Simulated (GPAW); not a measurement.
A computed O K-edge spectrum of one site in a crystal of O, Ti and Zn, with its zero at a photon energy of about 525.7 eV (raw 534.5 eV, less 8.8 eV of added terms; LDA puts this hole about 4 eV below PBE, itself good to a few eV). Method: GPAW, LDA, full core hole (charged cell) in a small cell, dipole transitions, broadening that rises with energy.

Energy from the lowest empty level; intensity scaled to a mean of 1 over the first 20 eV:

| E (eV) | intensity |
| --- | --- |
| -2.0 | 0.00 |
| -1.0 | 0.02 |
| 0.0 | 1.23 |
| 1.0 | 0.93 |
| 2.0 | 0.86 |
| 3.0 | 2.12 |
| 4.0 | 1.33 |
| 5.0 | 0.70 |
| 6.0 | 0.74 |
| 7.0 | 1.22 |
| 8.0 | 1.26 |
| 9.0 | 1.23 |
| 10.0 | 1.23 |
| 11.0 | 1.26 |
| 12.0 | 1.34 |
| 13.0 | 1.11 |
| 14.0 | 0.78 |
| 15.0 | 0.57 |
| 16.0 | 0.51 |
| 17.0 | 0.54 |
| 18.0 | 0.59 |
| 19.0 | 0.60 |
| 20.0 | 0.57 |
| 21.0 | 0.60 |
| 22.0 | 0.65 |
| 23.0 | 0.70 |
| 24.0 | 0.76 |
| 25.0 | 0.83 |
| 26.0 | 0.87 |
| 27.0 | 0.89 |
| 28.0 | 0.88 |
| 29.0 | 0.88 |
| 30.0 | 0.91 |
| 31.0 | 0.98 |
| 32.0 | 1.06 |

Question: What surroundings does the absorber have?

A K edge sees empty p states; the first features are O p mixed into the empty d states of the Ti neighbours, and the broad ones above probably into the cations' higher empty bands. It is atom 5 of TiZnO3 (R-3), with 1 Ti at 1.89 Å, 1 Zn at 2.05 Å, 1 Ti at 2.11 Å and 1 Zn at 2.26 Å (4-fold, site symmetry 1). Its main maxima below 24 eV lie at 0.3 eV (1.46), 2.8 eV (2.27), 4.3 eV (1.45), 8.2 eV (1.26) and 11.8 eV (1.35). A near-edge spectrum doesn't fix the structure by itself; it is matched against candidates. The holes are only 5.6 Å apart, so the shape is probably not converged with cell size; no larger cell was run here. The mesh is coarse (0.41 Å⁻¹ between points), so small maxima may be mesh ripples. Lifetime broadening is put in by hand, and intensities beyond about 20 eV depend on it and on the partial waves; weight that the partial waves miss at high energy is lost. The structure is a computed Materials Project entry and may be a hypothetical form.

What the underlying runs cost (GPAW, LDA, TiZnO3, cutoff 500 eV), all on 4 MPI ranks of Intel Xeon 6975P-C (Granite Rapids), shared host:

| run | atoms | k-mesh | spectrum's k-mesh | empty bands | core hole | wall time |
| --- | --- | --- | --- | --- | --- | --- |
| SCF | 10 | 5×5×5 | – | – | – | 64 s |
| core-level spectrum | 30 | 3×2×2 | 3×3×2 | 223 | FCH | 5.4 min |

[Hosts, paths, dates, database ids (printed as entryN), source tags and the programs' standing remarks are cut or masked in the printed files.]

[Lists of maxima count a maximum above −3 eV only where it reaches 4 % of the highest in the window and stands out from its surroundings by 2 % of it (1.5 % where it reaches 55 %); shoulders and weaker maxima are passed over, and of the rest the first, up to two pre-edge ones and the few strongest are named.]
